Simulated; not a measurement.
## Hybrid functionals on glassy Ba4.1Hf30.6O65.3 (121 atoms)

Aim: see how levels and forces of glassy Ba4.1Hf30.6O65.3 (121 atoms) change from semilocal to hybrid functionals, and at what cost.

Program: an electronic-structure code. Level of theory: Kohn-Sham DFT, PBE, PAW (set soft_2), plane waves. Results are calculated unless marked as measured.

**Experiments to compare with.** The Hf-O bond length of an amorphous hafnium oxide film with 12% of Hf replaced by Ba, grown by pulsed laser deposition, was obtained by fitting Hf L3-edge EXAFS (“Structure-evolution-designed amorphous oxides for dielectric energy storage”, 2023, PMC10213053): nearest Hf–O distance 2.08 Å.

Most raw output is cut from this account.

## (1) The starting structure

The cell holds 121 atoms: 5 Ba, 37 Hf and 79 O. Its edges and angles: a = 11.844 Å, b = 11.844 Å, c = 11.844 Å, α = 90.0°, β = 90.0°, γ = 90.0°. 121 atoms (5 Ba, 37 Zr, 79 O) placed at random at 5.15 g/cm³, melted at 4500 K for 20 ps at fixed volume with the Morse and Coulomb pair potential with partial charges (Pedone, Malavasi, Menziani, Cormack and Segre, J. Phys. Chem. B 110, 11780 (2006)). Quenched from 4500 K to 300 K at 20 K/ps and fixed volume, held 20 ps at zero pressure. Then Zr was replaced by Hf (the potential has no terms for the new elements, so the cell is a start for a DFT relaxation).

What the set-up can't give: The quench rate of 20 K/ps is many orders above laboratory rates, so the cell is likely richer in defects and strain than a real sample. The network of bonds at the start is that of the classical potential that made the cell, and needn't be the one that DFT or experiment would give. Sampling is at Γ alone, for a cell whose shortest periodic width is 12 Å. No spin–orbit coupling is included, so levels derived from the heavy atoms are approximate.

## (2) Plane-wave single point

The first run fixes the reference, at a cutoff of 420 eV.

File input.yaml:

```yaml
crystal:
  lattice:
    - [11.84387, 0.0, 0.0]
    - [0.0, 11.84387, 0.0]
    - [0.0, 0.0, 11.84387]
  atoms:
    - { symbol: Ba, position: [0.85, 0.82379, 0.66328] }
    - { symbol: Ba, position: [0.1396, 0.11506, 0.2547] }
    - { symbol: Ba, position: [0.17667, 0.49328, 0.90998] }
    - { symbol: Ba, position: [0.98661, 0.83064, 0.0707] }
    - { symbol: Ba, position: [0.29773, 0.07016, 0.62916] }
    - { symbol: Hf, position: [0.5816, 0.62602, 0.71347] }
    - { symbol: Hf, position: [0.58987, 0.88433, 0.49111] }
    - { symbol: Hf, position: [0.58168, 0.29778, 0.18738] }
    - { symbol: Hf, position: [0.13544, 0.83088, 0.7867] }
    - { symbol: Hf, position: [0.78082, 0.32914, 0.92716] }
    - { symbol: Hf, position: [0.3117, 0.34652, 0.14643] }
    - { symbol: Hf, position: [0.36565, 0.28867, 0.40798] }
    - { symbol: Hf, position: [0.51295, 0.48762, 0.00178] }
    - { symbol: Hf, position: [0.47963, 0.0109, 0.03522] }
    - { symbol: Hf, position: [0.66908, 0.78989, 0.92892] }
    - { symbol: Hf, position: [0.31833, 0.45957, 0.59974] }
    - { symbol: Hf, position: [0.06321, 0.57212, 0.18284] }
    - { symbol: Hf, position: [0.09283, 0.3846, 0.39725] }
    - { symbol: Hf, position: [0.76646, 0.09789, 0.13195] }
    - { symbol: Hf, position: [0.89167, 0.57307, 0.86896] }
    - { symbol: Hf, position: [0.32531, 0.74215, 0.57983] }
    - { symbol: Hf, position: [0.36555, 0.74959, 0.89959] }
    - { symbol: Hf, position: [0.04593, 0.28151, 0.76097] }
    - { symbol: Hf, position: [0.86596, 0.28501, 0.27936] }
    - { symbol: Hf, position: [0.54874, 0.74853, 0.20864] }
    - { symbol: Hf, position: [0.63448, 0.0772, 0.76209] }
    - { symbol: Hf, position: [0.36945, 0.26086, 0.8591] }
    - { symbol: Hf, position: [0.31707, 0.5976, 0.29773] }
    - { symbol: Hf, position: [0.86678, 0.97269, 0.35235] }
    - { symbol: Hf, position: [0.82156, 0.42554, 0.58493] }
    - { symbol: Hf, position: [0.94504, 0.13969, 0.55446] }
    - { symbol: Hf, position: [0.16656, 0.10992, 0.95096] }
    [... 83 atom lines left out ...]
    - { symbol: O, position: [0.23661, 0.50271, 0.15905] }
    - { symbol: O, position: [0.62433, 0.96555, 0.63536] }
    - { symbol: O, position: [0.21411, 0.60072, 0.59471] }
    - { symbol: O, position: [0.98803, 0.70527, 0.49589] }
    - { symbol: O, position: [0.98353, 0.88669, 0.83896] }
    - { symbol: O, position: [0.90264, 0.11174, 0.2476] }
kpoints:
  mp_grid: { grid: [1, 1, 1] }
hamiltonian:
  xc: pbe
scf:
  occupations: { method: fixed }
output:
  forces: true
  stress: true
  populations: true
  dos:
    method: { smearing: { sigma: 0.08 } }
    de: 0.1
    projected: { site_lists: { Ba: [Ba], Hf: [Hf], O: [O] } }
  eigenvalues: true
  write_density: true
  write_potential: true
  volumetric_format: npy
```

Started as:

```sh
$ dft run input.yaml --threads 6 --pin off --max-ram 102400MiB --backend cuda --events-out ev --progress --plain --runs-dir out
```

Elapsed: 5.5 s, on 1 × NVIDIA H100 80GB HBM3 with 6 threads of AMD EPYC 7R13 (Zen 3), shared host; peak memory 1.4 GiB.

That memory is the host's; the program planned up to 5.9 GiB on the GPU.

The run gave:

```yaml
free_energy: -656461.6578 eV
free_energy_per_atom: -5425.3030 eV/atom
scf_cycles: 11
pressure: -2.896 GPa
r_m_s_force_component: 0.6479 eV/Å
longest_force: 3.459 eV/Å
fermi_energy: 11.76 eV
spacing_of_highest_filled_and_lowest_empty_level: 3.232 eV
spilling_of_the_projection: 0.003397
```

The r.m.s. force component of 0.65 eV/Å and the pressure of -2.9 GPa set the scale for the differences below.

## (3) Functional HSE06

HSE06 mixes in a quarter of exact exchange at short range, which counters self-interaction, at a higher cost.

This step: Kohn-Sham DFT, HSE06, PAW (set soft_2), plane waves.

Changes to input.yaml since step 2:

```diff
@@ -10,3 +10,3 @@
 hamiltonian:
-  xc: pbe
+  xc: hse06
 scf:
@@ -22,4 +22 @@
   eigenvalues: true
-  write_density: true
-  write_potential: true
-  volumetric_format: npy
```

Run time: 2.1 min. Hardware: 1 × NVIDIA H100 80GB HBM3 with 6 threads; peak memory 8.1 GiB; 9.5 min of CPU time.

That memory is the host's; the program planned up to 8.2 GiB on the GPU.

The program notes that the exchange threshold is loose for the stress and the SCF threshold is loose for the stress.

Forces differ from the reference by 105 meV/Å r.m.s., 16 % of their size; the pressure by -4.4 GPa and the gap by +1.5 eV. It took 2.1 min and 24 cycles; the reference's time can't be set against it, since the two runs asked for unlike analyses.

The run gave:

* free energy: -656487.3112 eV
* free energy per atom: -5425.5150 eV/atom
* SCF cycles: 24
* pressure: -7.301 GPa
* r.m.s. force component: 0.6916 eV/Å
* longest force: 3.64 eV/Å
* Fermi energy: 10.73 eV
* gap (highest filled to lowest empty level): 4.702 eV
* spilling of the projection: 0.003634

Length of the force by element and coordination:

| element | coordination | atoms | mean length of the force (eV/Å) | spread | least | most |
| --- | --- | --- | --- | --- | --- | --- |
| Ba | all | 5 | 1.17 | 0.384 | 0.735 | 1.84 |
| Ba | 5 | 1 | 1.84 | 0 | 1.84 | 1.84 |
| Ba | 8 | 2 | 1.03 | 0.298 | 0.735 | 1.33 |
| Ba | 9 | 1 | 0.949 | 0 | 0.949 | 0.949 |
| Ba | 10 | 1 | 1.02 | 0 | 1.02 | 1.02 |
| Hf | all | 37 | 1.49 | 0.697 | 0.356 | 3.64 |
| Hf | 5 | 2 | 1.70 | 0.681 | 1.02 | 2.38 |
| Hf | 6 | 29 | 1.54 | 0.711 | 0.431 | 3.64 |
| Hf | 7 | 6 | 1.21 | 0.544 | 0.356 | 2.04 |
| O | all | 79 | 0.842 | 0.346 | 0.161 | 2.15 |
| O | 2 | 2 | 1.48 | 0.137 | 1.34 | 1.62 |
| O | 3 | 47 | 0.819 | 0.284 | 0.161 | 1.39 |
| O | 4 | 29 | 0.829 | 0.404 | 0.304 | 2.15 |
| O | 5 | 1 | 1.02 | 0 | 1.02 | 1.02 |

Löwdin charges by element and coordination (they lack the spilled electrons, 0.045 e an atom on average):

| element | coordination | atoms | mean charge (e) | spread | least | most |
| --- | --- | --- | --- | --- | --- | --- |
| Ba | all | 5 | 1.82 | 0.0086 | 1.81 | 1.83 |
| Ba | 5 | 1 | 1.83 | 0 | 1.83 | 1.83 |
| Ba | 8 | 2 | 1.82 | 0.0094 | 1.81 | 1.82 |
| Ba | 9 | 1 | 1.82 | 0 | 1.82 | 1.82 |
| Ba | 10 | 1 | 1.83 | 0 | 1.83 | 1.83 |
| Hf | all | 37 | 1.57 | 0.0608 | 1.44 | 1.69 |
| Hf | 5 | 2 | 1.51 | 0.0595 | 1.45 | 1.57 |
| Hf | 6 | 29 | 1.57 | 0.061 | 1.44 | 1.69 |
| Hf | 7 | 6 | 1.58 | 0.05 | 1.52 | 1.64 |
| O | all | 79 | -0.781 | 0.0503 | -0.947 | -0.695 |
| O | 2 | 2 | -0.771 | 0.001 | -0.772 | -0.770 |
| O | 3 | 47 | -0.765 | 0.0421 | -0.881 | -0.695 |
| O | 4 | 29 | -0.805 | 0.0543 | -0.947 | -0.696 |
| O | 5 | 1 | -0.835 | 0 | -0.835 | -0.835 |

Density of states as counts of states in windows of 1 eV (from the Fermi level), total and the larger projections:

| from (eV) | to (eV) | total | O p | Hf d | Hf f |
| --- | --- | --- | --- | --- | --- |
| -14 | -13 | 363.2 | 0.8 | 0.2 | 361.2 |
| -13 | -12 | 63.1 | 0.2 | 0.1 | 60.7 |
| -12 | -11 | 20.1 | 0.7 | 0.3 | 0.1 |
| -11 | -10 | 7.9 | 0.3 | 0.1 | 0.0 |
| -10 | -7 | 0.0 | 0.0 | 0.0 | 0.0 |
| -7 | -6 | 1.0 | 0.7 | 0.2 | 0.0 |
| -6 | -5 | 39.3 | 28.0 | 7.9 | 0.1 |
| -5 | -4 | 84.0 | 61.7 | 17.8 | 0.1 |
| -4 | -3 | 95.7 | 75.4 | 15.2 | 0.2 |
| -3 | -2 | 95.0 | 80.9 | 9.4 | 0.2 |
| -2 | -1 | 104.6 | 94.8 | 5.9 | 0.3 |
| -1 | 0 | 53.8 | 50.2 | 2.1 | 0.1 |
| 0 | 1 | 0.6 | 0.6 | 0.0 | 0.0 |
| 1 | 4 | 0.0 | 0.0 | 0.0 | 0.0 |
| 4 | 5 | 6.9 | 0.6 | 4.8 | 0.0 |

The curve was stored every 0.10 eV, coarse against its broadening of 0.08 eV, so these counts are rough.

With fixed occupations the program's Fermi level is the highest filled level; weight inside the gap is the broadening of levels at its edges.

Between -26 and -14 eV lie 252 more states.

The stored curve holds about 1180 of the 1486 electrons; the rest, give or take the few that broadening carries across the Fermi level, lie in deeper levels below its range.

The levels nearest the highest filled one (over half full), pooled over k-points and spins:

| level less the highest filled one (eV) | occupation |
| --- | --- |
| -0.321 | 2 |
| -0.234 | 2 |
| -0.189 | 2 |
| -0.137 | 2 |
| -0.115 | 2 |
| 0 | 2 |
| 4.70 | 0 |
| 4.74 | 0 |
| 4.96 | 0 |
| 5.04 | 0 |
| 5.11 | 0 |
| 5.14 | 0 |

## (4) Functional r2SCAN (500 eV)

The meta-GGA r2SCAN uses the kinetic energy density as well as the density and its gradient. Besides, the cutoff goes from 420 to 500 eV.

This step: Kohn-Sham DFT, r2SCAN, PAW (set soft_2), plane waves.

Changes to input.yaml since step 3:

```diff
@@ -10,3 +10,3 @@
 hamiltonian:
-  xc: hse06
+  xc: r2scan
 scf:
```

The job ended after 6.5 s (1 × NVIDIA H100 80GB HBM3 with 6 threads; peak memory 1.6 GiB; 10 s of CPU time).

That memory is the host's; the program planned up to 7 GiB on the GPU.

Forces differ from the reference by 75 meV/Å r.m.s., 12 % of their size; the pressure by -4.5 GPa and the gap by +0.42 eV.

## (5) Functional LDA

LDA has no gradient correction and tends to overbind.

This step: Kohn-Sham DFT, LDA, PAW (set soft_2), plane waves.

Changes to input.yaml since step 4:

```diff
@@ -10,3 +10,3 @@
 hamiltonian:
-  xc: r2scan
+  xc: lda
 scf:
```

Wall time 4.5 s (1 × NVIDIA H100 80GB HBM3 with 6 threads); peak memory 1.4 GiB; 7 s of CPU time.

That memory is the host's; the program planned up to 6 GiB on the GPU.

Forces differ from the reference by 141 meV/Å r.m.s., 22 % of their size; the pressure by -11 GPa and the gap by -0.15 eV.

## (6) Functional PBE0

PBE0 mixes in a quarter of exact exchange at all ranges.

This step: Kohn-Sham DFT, PBE0, PAW (set soft_2), plane waves.

Changes to input.yaml since step 5:

```diff
@@ -10,3 +10,3 @@
 hamiltonian:
-  xc: lda
+  xc: pbe0
 scf:
```

It took 1.9 min on 1 × NVIDIA H100 80GB HBM3 with 6 threads; peak memory 8.1 GiB; 8.5 min of CPU time.

That memory is the host's; the program planned up to 8.2 GiB on the GPU.

Forces differ from the reference by 103 meV/Å r.m.s., 16 % of their size; the pressure by -4.4 GPa and the gap by +2.2 eV. It took 1.9 min and 21 cycles; the reference's time can't be set against it, since the two runs asked for unlike analyses.

## (7) Functional PBEsol

PBEsol restores the gradient expansion of exchange for slowly varying densities and usually gives shorter bonds in solids than PBE.

This step: Kohn-Sham DFT, PBEsol, PAW (set soft_2), plane waves.

Changes to input.yaml since step 6:

```diff
@@ -10,3 +10,3 @@
 hamiltonian:
-  xc: pbe0
+  xc: pbesol
 scf:
```

The job ended after 4.6 s (1 × NVIDIA H100 80GB HBM3 with 6 threads; peak memory 1.4 GiB).

That memory is the host's; the program planned up to 5.9 GiB on the GPU.

Forces differ from the reference by 72 meV/Å r.m.s., 11 % of their size; the pressure by -5.7 GPa and the gap by -0.08 eV.

## (8) Functional B3LYP

B3LYP mixes in a fifth of exact exchange at all ranges, with LYP correlation.

This step: Kohn-Sham DFT, B3LYP, PAW (set soft_2), plane waves.

Changes to input.yaml since step 7:

```diff
@@ -10,3 +10,3 @@
 hamiltonian:
-  xc: pbesol
+  xc: b3lyp
 scf:
```

Elapsed: 1.9 min, on 1 × NVIDIA H100 80GB HBM3 with 6 threads; peak memory 8.2 GiB.

That memory is the host's; the program planned up to 8.2 GiB on the GPU.

Forces differ from the reference by 70 meV/Å r.m.s., 11 % of their size; the gap by +1.8 eV. It took 1.9 min and 23 cycles; the reference's time can't be set against it, since the two runs asked for unlike analyses.

## (9) Another try, on a changed input

A doubtful change is made on purpose, to see how the program answers.

This step: Kohn-Sham DFT, PBE, PAW (set soft_2), localised support functions (low).

input.yaml, the sections that differ from step 8:

```yaml
hamiltonian:
  xc: pbe
scf:
  occupations: { method: fixed }
  eigensolver: { kind: { support_functions: { accuracy: low, radius: "4 eV" } } }
  max_iter: 60
output:
  forces: true
# crystal, kpoints: as in step 8
```

The job ended after 0.04 s (6 threads; peak memory 0.027 GiB).

The run ended with an error.

The program's message: “Error: YAML parse error: error: line 134 column 70: expected [length], got [energy] (`eV`)”

The fault in the input: a radius in the wrong unit (support_functions.accuracy = "low" and support_functions.radius = "4 eV"). The fix is to give the radius as a length.

## (10) The ladder side by side

Each row is set against the plane-wave reference (Kohn-Sham DFT, PBE, PAW (set soft_2), plane waves; r.m.s. force component 0.648 eV/Å). Times are for 1 × NVIDIA H100 80GB HBM3 with 6 threads of AMD EPYC 7R13 (Zen 3), shared host. The reference's time includes grids, which some other runs skip.

| run | Δ force, r.m.s. (meV/Å) | share of r.m.s. force (%) | Δ pressure (GPa) | Δ gap (eV) | cycles | time | host memory (GiB) | planned on the GPU (GiB) |
| --- | --- | --- | --- | --- | --- | --- | --- | --- |
| reference | - | - | - | - | 11 | 5.5 s | 1.4 | 5.9 |
| functional HSE06 | 105 | 16.2 | -4.41 | 1.47 | 24 | 2.1 min | 8.1 | 8.2 |
| functional r2SCAN (500 eV) | 74.8 | 11.5 | -4.47 | 0.420 | 11 | 6.5 s | 1.6 | 7 |
| functional LDA | 141 | 21.7 | -10.6 | -0.148 | 11 | 4.5 s | 1.4 | 6 |
| functional PBE0 | 103 | 15.9 | -4.38 | 2.23 | 21 | 1.9 min | 8.1 | 8.2 |
| functional PBEsol | 71.6 | 11.0 | -5.72 | -0.08 | 11 | 4.6 s | 1.4 | 5.9 |
| functional B3LYP | 70.4 | 10.9 | -3.0e-4 | 1.80 | 23 | 1.9 min | 8.2 | 8.2 |

## (11) What the reference run shows

The comparisons rest on this run, so its electronic structure is set out here.

Length of the force by element:

| element | coordination | atoms | mean length of the force (eV/Å) | spread | least | most |
| --- | --- | --- | --- | --- | --- | --- |
| Ba | all | 5 | 1.12 | 0.367 | 0.692 | 1.73 |
| Hf | all | 37 | 1.39 | 0.666 | 0.257 | 3.46 |
| O | all | 79 | 0.782 | 0.333 | 0.115 | 2.13 |

Löwdin charges by element (they lack the spilled electrons, 0.042 e an atom on average):

| element | coordination | atoms | mean charge (e) | spread | least | most |
| --- | --- | --- | --- | --- | --- | --- |
| Ba | all | 5 | 1.81 | 0.0077 | 1.80 | 1.82 |
| Hf | all | 37 | 1.42 | 0.0577 | 1.30 | 1.54 |
| O | all | 79 | -0.715 | 0.0509 | -0.887 | -0.629 |

Density of states as counts of states in windows of 1 eV (from the Fermi level), total and the larger projections:

| from (eV) | to (eV) | total | O p | Hf d |
| --- | --- | --- | --- | --- |
| -10 | -9 | 15.2 | 0.1 | 0.0 |
| -9 | -6 | 0.0 | 0.0 | 0.0 |
| -6 | -5 | 16.4 | 11.4 | 3.5 |
| -5 | -4 | 75.1 | 53.0 | 17.1 |
| -4 | -3 | 101.9 | 76.9 | 19.6 |
| -3 | -2 | 100.7 | 82.9 | 12.5 |
| -2 | -1 | 113.3 | 101.1 | 7.8 |
| -1 | 0 | 64.6 | 59.9 | 2.9 |
| 0 | 1 | 1.9 | 1.8 | 0.1 |
| 1 | 3 | 0.0 | 0.0 | 0.0 |
| 3 | 4 | 25.5 | 2.7 | 19.0 |
| 4 | 5 | 75.2 | 8.7 | 57.7 |

The curve was stored every 0.100 eV, coarse against its broadening of 0.08 eV, so these counts are rough.

With fixed occupations the program's Fermi level is the highest filled level; weight inside the gap is the broadening of levels at its edges.

Between -26 and -10 eV lie 699 more states.

The stored curve holds about 1188 of the 1486 electrons; the rest, give or take the few that broadening carries across the Fermi level, lie in deeper levels below its range.

The levels nearest the highest filled one (over half full), pooled over k-points and spins:

| level less the highest filled one (eV) | occupation |
| --- | --- |
| -0.311 | 2 |
| -0.234 | 2 |
| -0.202 | 2 |
| -0.132 | 2 |
| -0.0989 | 2 |
| 0 | 2 |
| 3.23 | 0 |
| 3.24 | 0 |
| 3.44 | 0 |
| 3.51 | 0 |
| 3.57 | 0 |
| 3.60 | 0 |

Valence density in the ac plane at fractional y = 0.112, with atoms of Ba and Hf and O within 0.2 Å of it. It is the smooth field of the valence electrons, not physical close to the nuclei.

Values in e/Å³, 13 rows by 16 columns, each cell a mean:
```
 0  2 19 10  1  4  2  0  0  0  0  0  0  0  0  0
 2  1  3  1  0  0  0  0  0  0  0  1  2  1  1  1
 0  0  0  0  0  0  0  0  0  3  6  1  0  0  0  0
 0  0  0  0  0  0  0  0  0  3  6  1  0  0  1  0
 0  1  1  0  1  1  0  0  0  0  0  0  0  0  1  1
 1  0  0  0  1  1  0  0  0  0  0  0  0  0  5 12
 0  0  0  0  1  1  0  0  0  0  0  0  3  2  2  3
 0  0  0  0  2  4  1  0  1  1  0  0  2  2  0  0
 0  0  1  0  0  0  0  0  0  0  0  0  0  0  0  0
 0  1  1  1  0  0  0  0  0  0  0  0  0  1  5  1
 0  1  1  0  0  0  0  0  0  0  0  2  8  2  1  0
 0  0  0  0  0  0  0  0  1  4  2  4 16  2  0  0
 0  0  2  1  0  1  1  0  0  1  1  0  0  0  0  0
```
Columns run along a (11.8 Å), rows up along c (11.8 Å). Atoms in or near the plane, at fractional coordinates: Ba at (0.14, 0.25), Hf at (0.77, 0.13), Hf at (0.17, 0.95), O at (0.32, 0.42), O at (0.35, 0.97), O at (0.80, 0.46), O at (0.60, 0.09), O at (0.90, 0.25).

[end of part 1 of 2]

[Logs are printed without paths, hosts, clocks, repeated set-up lines and the standing remarks that a program may print on its own settings, such as how far it seeks lower states.]

[Hosts, paths, dates, database ids (printed as entryN), source tags and the programs' standing remarks are cut or masked in the printed files.]
